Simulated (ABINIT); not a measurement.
# A GW run on FeAs2 (Lollingite) in ABINIT, with inputs changed, part 2 of 2

A base run on FeAs2 (Lollingite), then changed inputs.

ABINIT 10.8.3; LDA and many-body steps on it, plane waves. Known limits of the many-body steps: not at the basis limit; mesh may overstate the screening; no spin polarisation; d states lean on the start; no spin-orbit coupling; coarse k mesh.

So far. Step 2 (Screening, 2×2×4 mesh, 118 bands, screening to 108.8 eV): Local fields lower ε∞ by 3 %. On a Γ-centred mesh this coarse the value itself is usually too large, while a short band sum pulls it down. Step 3 (Base): The gap on the mesh goes from 0.27 eV to 0.38 eV, a correction of +0.11 eV.

### 6. Broadening of the poles

Level of this step: G0W0 on LDA, plane waves, norm-conserving pseudopotentials (ABINIT).

run.abi

```
acell 3*1.0 Angstrom
rprim 
  5.301200000000 0.000000000000 0.000000000000
  0.000000000000 5.985800000000 0.000000000000
  0.000000000000 0.000000000000 2.882200000000
ntypat 2
znucl 26 33
natom 6
typat 1 1 2 2 2 2
xred 
  0.000000000000 0.000000000000 -0.000000000000
  0.500000000000 0.500000000000 0.500000000000
  0.176300000000 0.362400000000 -0.000000000000
  0.823700000000 0.637600000000 -0.000000000000
  0.676300000000 0.137600000000 0.500000000000
  0.323700000000 0.862400000000 0.500000000000
pp_dirpath "pseudos"
pseudos "Fe.upf, As.upf"
ecut 65
ngkpt 2 2 4
nshiftk 1
shiftk 0 0 0
kptopt 1
chksymbreak 0
istwfk *1
occopt 1
irdwfk 1
optdriver 4
nband 118
gwcalctyp 0
ecutsigx 65
symsigma 1
nkptgw 4
kptgw 
  0.0000000000 0.5000000000 0.2500000000
  0.0000000000 0.0000000000 0.2500000000
  0.5000000000 0.5000000000 0.5000000000
  0.0000000000 0.0000000000 0.0000000000
bdgw 
  61 64
  61 64
  61 64
  61 64
ecuteps 4
irdscr 1
ppmodel 1
zcut 0.5 eV
indata_prefix "in"
outdata_prefix "out"
tmpdata_prefix "tmp"
```

Command:

```bash
> OMP_NUM_THREADS=1 mpirun -n 16 abinit run.abi > log
```

What it wrote:

```text
.Version 10.8.3 of ABINIT. v10.8.2 released Aug 2026.

 Symmetries : space group Pn n m (# 58); Bravais oP (primitive ortho.)
[... echo of the input left out ...]
== DATASET  1 ==================================================================
-   mpi_nproc: 16, omp_nthreads: 1 (-1 if OMP is not activated)

--- !DatasetInfo
iteration_state: {dtset: 1, }
dimensions: {natom: 6, nkpt: 12, mband: 118, nsppol: 1, nspinor: 1, nspden: 1, mpw: 15496, }
cutoff_energies: {ecut:  65.0, pawecutdg:  -1.0, }
[...]
Band     E0 <VxcDFT>   SigX SigC(E0)      Z dSigC/dE  Sig(E)    E-E0       E
[...]
63  11.406 -27.004 -23.531  -1.589   0.725  -0.379 -25.639   1.366  12.772
       64  12.282 -14.595 -10.086  -3.133   0.804  -0.244 -13.489   1.106  13.388

== END DATASET(S) ==============================================================
================================================================================

 -outvars: echo values of variables after computation  --------
           etotal      0.0000000000E+00
            nband         118
             nkpt          12
          spgroup          58
 [... the other variables as echoed above ...]

 Calculation completed.
```

It took 15 s on 16 MPI ranks of Arm Neoverse V2, shared host; peak memory 9.5 GiB.

Numbers from this step:

| Quantity | Value |
| --- | --- |
| G0W0 gap on the mesh | 0.3820 eV |
| starting gap on the mesh | 0.2727 eV |
| k of the valence top | 0, 0, 0 |
| k of the conduction bottom | 0, 0, 0.25 |
| least direct G0W0 gap on the computed points | 0.7240 eV |

Against G0W0 in ABINIT (2×2×4 mesh, 118 bands, screening to 108.8 eV, Godby-Needs plasmon pole), the gap moves by +0.000 eV.

### 7. No symmetry in the self-energy

run.abi: that of step 6 with these lines changed.

```diff
@@ -31,3 +31,3 @@
 ecutsigx 65
-symsigma 1
+symsigma 0
 nkptgw 4
@@ -46,3 +46,2 @@
 ppmodel 1
-zcut 0.5 eV
 indata_prefix "in"
```

What it wrote:

```text
.Version 10.8.3 of ABINIT. v10.8.2 released Aug 2026.

 Symmetries : space group Pn n m (# 58); Bravais oP (primitive ortho.)
[... echo of the input left out ...]
== DATASET  1 ==================================================================
-   mpi_nproc: 16, omp_nthreads: 1 (-1 if OMP is not activated)

--- !DatasetInfo
iteration_state: {dtset: 1, }
dimensions: {natom: 6, nkpt: 12, mband: 118, nsppol: 1, nspinor: 1, nspden: 1, mpw: 15496, }
cutoff_energies: {ecut:  65.0, pawecutdg:  -1.0, }
[...]
Band     E0 <VxcDFT>   SigX SigC(E0)      Z dSigC/dE  Sig(E)    E-E0       E
[...]
63  11.406 -27.004 -23.531  -1.589   0.725  -0.380 -25.639   1.365  12.771
       64  12.282 -14.595 -10.086  -3.133   0.804  -0.244 -13.489   1.106  13.388

== END DATASET(S) ==============================================================
================================================================================

 -outvars: echo values of variables after computation  --------
           etotal      0.0000000000E+00
            nband         118
             nkpt          12
          spgroup          58
 [... the other variables as echoed above ...]

 Calculation completed.
```

It took 16 s on 16 MPI ranks; peak memory 10 GiB; 4.3 min of CPU time.

Numbers from this step:

- G0W0 gap on the mesh: 0.3820 eV
- starting gap on the mesh: 0.2727 eV
- k of the valence top: 0, 0, 0
- k of the conduction bottom: 0, 0, 0.25
- least direct G0W0 gap on the computed points: 0.7250 eV

Against G0W0 in ABINIT (2×2×4 mesh, 118 bands, screening to 108.8 eV, Godby-Needs plasmon pole), the gap moves by +0.000 eV.

### 8. A keyword of another program

run.abi: that of step 7 with these lines changed.

```diff
@@ -31,3 +31,3 @@
 ecutsigx 65
-symsigma 0
+symsigma 1
 nkptgw 4
@@ -46,2 +46,3 @@
 ppmodel 1
+ecut_chi 100
 indata_prefix "in"
```

What it wrote:

```text
.Version 10.8.3 of ABINIT. v10.8.2 released Aug 2026.

 Symmetries : space group Pn n m (# 58); Bravais oP (primitive ortho.)
================================================================================
 Values of the parameters that define the memory need of the present run
     intxc =       0    ionmov =       0      iscf =       7    lmnmax =       6
     lnmax =       6     mgfft =      90  mpssoang =       3    mqgrid =    4106
     natom =       6  nloc_mem =       1    nspden =       1   nspinor =       1
    nsppol =       1      nsym =       8    n1xccc =    2501    ntypat =       2
    occopt =       1   xclevel =       1
-    mband =         118        mffmem =           1         mkmem =           1
       mpw =       15496          nfft =      270000          nkpt =          12
================================================================================
  Rough estimation (10% accuracy) of disk space for files :
================================================================================

--------------------------------------------------------------------------------
------------- Echo of variables that govern the present computation ------------
--------------------------------------------------------------------------------
 -outvars: echo values of preprocessed input variables --------
            acell      1.8897261259E+00  1.8897261259E+00  1.8897261259E+00 Bohr

             bdgw          61      64      61      64      61      64      61      64
      chksymbreak           0
             ecut      6.50000000E+01 Hartree
          ecuteps      4.00000000E+00 Hartree
         ecutsigx      6.50000000E+01 Hartree
          ecutwfn      6.50000000E+01 Hartree
-          fftalg         312
           irdscr           1
[...]
npwwfn       15443
             nsym           8
           ntypat           2
              occ      2.000000  2.000000  2.000000  2.000000  2.000000  2.000000
                       2.000000  2.000000  2.000000  2.000000  2.000000  2.000000
                       2.000000  2.000000  2.000000  2.000000  2.000000  2.000000
                       2.000000  2.000000  2.000000  2.000000  2.000000  2.000000
[...]
2.000000  2.000000  2.000000  2.000000  2.000000  2.000000
   [... 9 further rows ...]
                       0.000000  0.000000  0.000000  0.000000  0.000000  0.000000
                       0.000000  0.000000  0.000000  0.000000
        optdriver           4
            rprim      5.3012000000E+00  0.0000000000E+00  0.0000000000E+00
[...]
spgroup          58

             xred      0.0000000000E+00  0.0000000000E+00  0.0000000000E+00
[...]
6.7630000000E-01  1.3760000000E-01  5.0000000000E-01
                       3.2370000000E-01  8.6240000000E-01  5.0000000000E-01
            znucl       26.00000   33.00000

================================================================================

 chkinp: Checking input parameters for consistency.

--- !ERROR
message: |
    Found token: `ECUT_CHI` in the input file.
    This name is not one of the registered input variable names (see
    Action: check your input file. Perhaps you mistyped the input variable,
    or specified "img", although this was not permitted for this input variable.

--- !ERROR
message: |
    Found token: `ECUT_CHI` in the input file.
    This name is not one of the registered input variable names (see
    Action: check your input file. Perhaps you mistyped the input variable,
    or specified "img", although this was not permitted for this input variable.

--- from the log ---
Found token: `ECUT_CHI` in the input file.
    This name is not one of the registered input variable names (see
    Action: check your input file. Perhaps you mistyped the input variable,
    or specified "img", although this was not permitted for this input variable.
```

Elapsed: 0.79 s, on 16 MPI ranks; peak memory 0.05 GiB.

The run stopped with an error after 0.79 s.

The program's words: Found token: `ECUT_CHI` in the input file. This name is not one of the registered input variable names (see Action: check your input file. Perhaps you mistyped the input variable, or specified "img", although this was not permitted for this input variable.

The fault put into this input: a keyword of another program.

### 9. Contour deformation on a plasmon-pole file

run.abi: that of step 8 with these lines changed.

```diff
@@ -29,3 +29,3 @@
 nband 118
-gwcalctyp 0
+gwcalctyp 2
 ecutsigx 65
@@ -45,4 +45,2 @@
 irdscr 1
-ppmodel 1
-ecut_chi 100
 indata_prefix "in"
```

What it wrote:

```text
.Version 10.8.3 of ABINIT. v10.8.2 released Aug 2026.

 Symmetries : space group Pn n m (# 58); Bravais oP (primitive ortho.)
================================================================================
 Values of the parameters that define the memory need of the present run
     intxc =       0    ionmov =       0      iscf =       7    lmnmax =       6
     lnmax =       6     mgfft =      90  mpssoang =       3    mqgrid =    4106
     natom =       6  nloc_mem =       1    nspden =       1   nspinor =       1
    nsppol =       1      nsym =       8    n1xccc =    2501    ntypat =       2
    occopt =       1   xclevel =       1
-    mband =         118        mffmem =           1         mkmem =           1
       mpw =       15496          nfft =      270000          nkpt =          12
================================================================================
  Rough estimation (10% accuracy) of disk space for files :
================================================================================

--------------------------------------------------------------------------------
------------- Echo of variables that govern the present computation ------------
--------------------------------------------------------------------------------
 -outvars: echo values of preprocessed input variables --------
            acell      1.8897261259E+00  1.8897261259E+00  1.8897261259E+00 Bohr

             bdgw          61      64      61      64      61      64      61      64
      chksymbreak           0
             ecut      6.50000000E+01 Hartree
          ecuteps      4.00000000E+00 Hartree
         ecutsigx      6.50000000E+01 Hartree
          ecutwfn      6.50000000E+01 Hartree
-          fftalg         312
        gwcalctyp           2
[...]
setmesh: FFT mesh size selected  =    90x   96x   48
          total number of points  =       414720

 Number of electrons calculated from density =  124.0000; Expected =  124.0000
 average of density, n =  0.200911
 r_s =    1.0592
 omega_plasma =   43.2372 [eV]

 === KS Band Gaps ===
  >>>> For spin  1
   Minimum direct gap =   0.5776 [eV], located at k-point      :   0.5000  0.5000  0.5000
   Fundamental gap    =   0.2725 [eV], Top of valence bands at :   0.0000  0.5000  0.2500
                                       Bottom of conduction at :   0.0000  0.0000  0.2500
 SIGMA fundamental parameters:
 CONTOUR DEFORMATION
 number of plane-waves for SigmaX                15443
 number of plane-waves for SigmaC and W            243
 number of plane-waves for wavefunctions         15443
 number of bands                                   118
 number of independent spin polarizations            1
 number of spinorial components                      1
 number of k-points in IBZ                          12
 number of q-points in IBZ                          12
 number of symmetry operations                       8
 number of k-points in BZ                           16
 number of q-points in BZ                           16
 number of frequencies for dSigma/dE                 9
 frequency step for dSigma/dE [eV]                0.25
 number of omega for Sigma on real axis              0
 max omega for Sigma on real axis  [eV]           0.00
 zcut for avoiding poles [eV]                     0.10

 EPSILON^-1 parameters (SCR file):
 dimension of the eps^-1 matrix on file            243
 dimension of the eps^-1 matrix used               243
 number of plane-waves for wavefunctions         15443
 number of bands                                   118
 number of q-points in IBZ                          12
 number of frequencies                               2
 number of real frequencies                          1
 number of imag frequencies                          1

 matrix elements of self-energy operator (all in [eV])

 Perturbative Calculation

--- !ERROR
message: |
    Fatal error

--- !ERROR
message: |
    Fatal error

--- from the log ---
Fatal error
```

Wall time 9.2 s (16 MPI ranks); peak memory 8.9 GiB.

The run stopped with an error after 9.2 s.

The fault put into this input: contour deformation on a plasmon-pole file.

### 10. Side by side

Times are wall times on 16 MPI ranks of Arm Neoverse V2, shared host, good to a factor of about two. A run's time includes the screening step that it read.

```csv
run,mesh,bands,screening cutoff (eV),DFT gap (eV),gap on the mesh (eV),direct (eV),ε∞ used,time
base,2×2×4,118,108.8,0.273,0.382,0.725,26.95,1.8 min
smaller part of the screening matrix,2×2×4,118,27.2,0.273,0.636,0.636,26.95,1.8 min
fewer bands in the self-energy,2×2×4,82,108.8,0.273,0.415,0.773,26.95,1.8 min
broadening of the poles,2×2×4,118,108.8,0.273,0.382,0.724,26.95,1.9 min
no symmetry in the self-energy,2×2×4,118,108.8,0.273,0.382,0.725,26.95,1.9 min
```

### 11. What came out

| Quantity | Value |
| --- | --- |
| base | 0.382 eV |
| smaller part of the screening matrix | 0.636 eV |
| fewer bands in the self-energy | 0.415 eV |
| broadening of the poles | 0.382 eV |
| no symmetry in the self-energy | 0.382 eV |
| known limits | not at the basis limit; mesh may overstate the screening; no spin polarisation; d states lean on the start; no spin-orbit coupling; coarse k mesh |

What this shows: Smaller part of the screening matrix: +0.254 eV against base (keys changed: ecuteps). Fewer bands in the self-energy: +0.033 eV against base (keys changed: nband). Broadening of the poles: no change against base (keys changed: zcut). No symmetry in the self-energy: no change against base (keys changed: symsigma). Bands and cutoff are finite, so the gap is not at the basis limit. The miss can reach some tenths of an eV and take either sign; the mesh is an error of its own. The 2×2×4 mesh is coarse for this cell, which bears on the long-range parts of exchange and screening. For the LDA start: The RPA ε∞ on this mesh reaches over 25; with a narrow direct gap a coarse mesh can overstate it, and the correction is then too small. The runs have no spin polarisation. For a closed low-spin shell that is the natural state; where a d or f shell is open it is a constraint, and the gap is then not the crystal's own. With d states at the gap, one-shot GW leans hard on its start. The many-body steps are scalar-relativistic: spin-orbit coupling is not in them.

[Paths, hosts, dates, memory and timing lines, banners, echoed tables and standing remarks are left out of the program output.]

[Logs are printed without paths, hosts, clocks, repeated set-up lines and the standing remarks that a program may print on its own settings, such as how far it seeks lower states.]

[Runs of the session that timed out or met a known fault of the program may be left out.]

[Hosts, paths, dates, database ids (printed as entryN), source tags and the programs' standing remarks are cut or masked in the printed files.]

[G0W0 gaps are taken among the corrected bands and points alone; a level outside them can change the order at an edge.]

[Where the unnamed code stands beside ABINIT at settings called matched, ABINIT's density can come from a denser mesh and the files from another edition; pairs whose starting gaps differed by over 0.03 eV were left out, so agreement reads better than it is.]
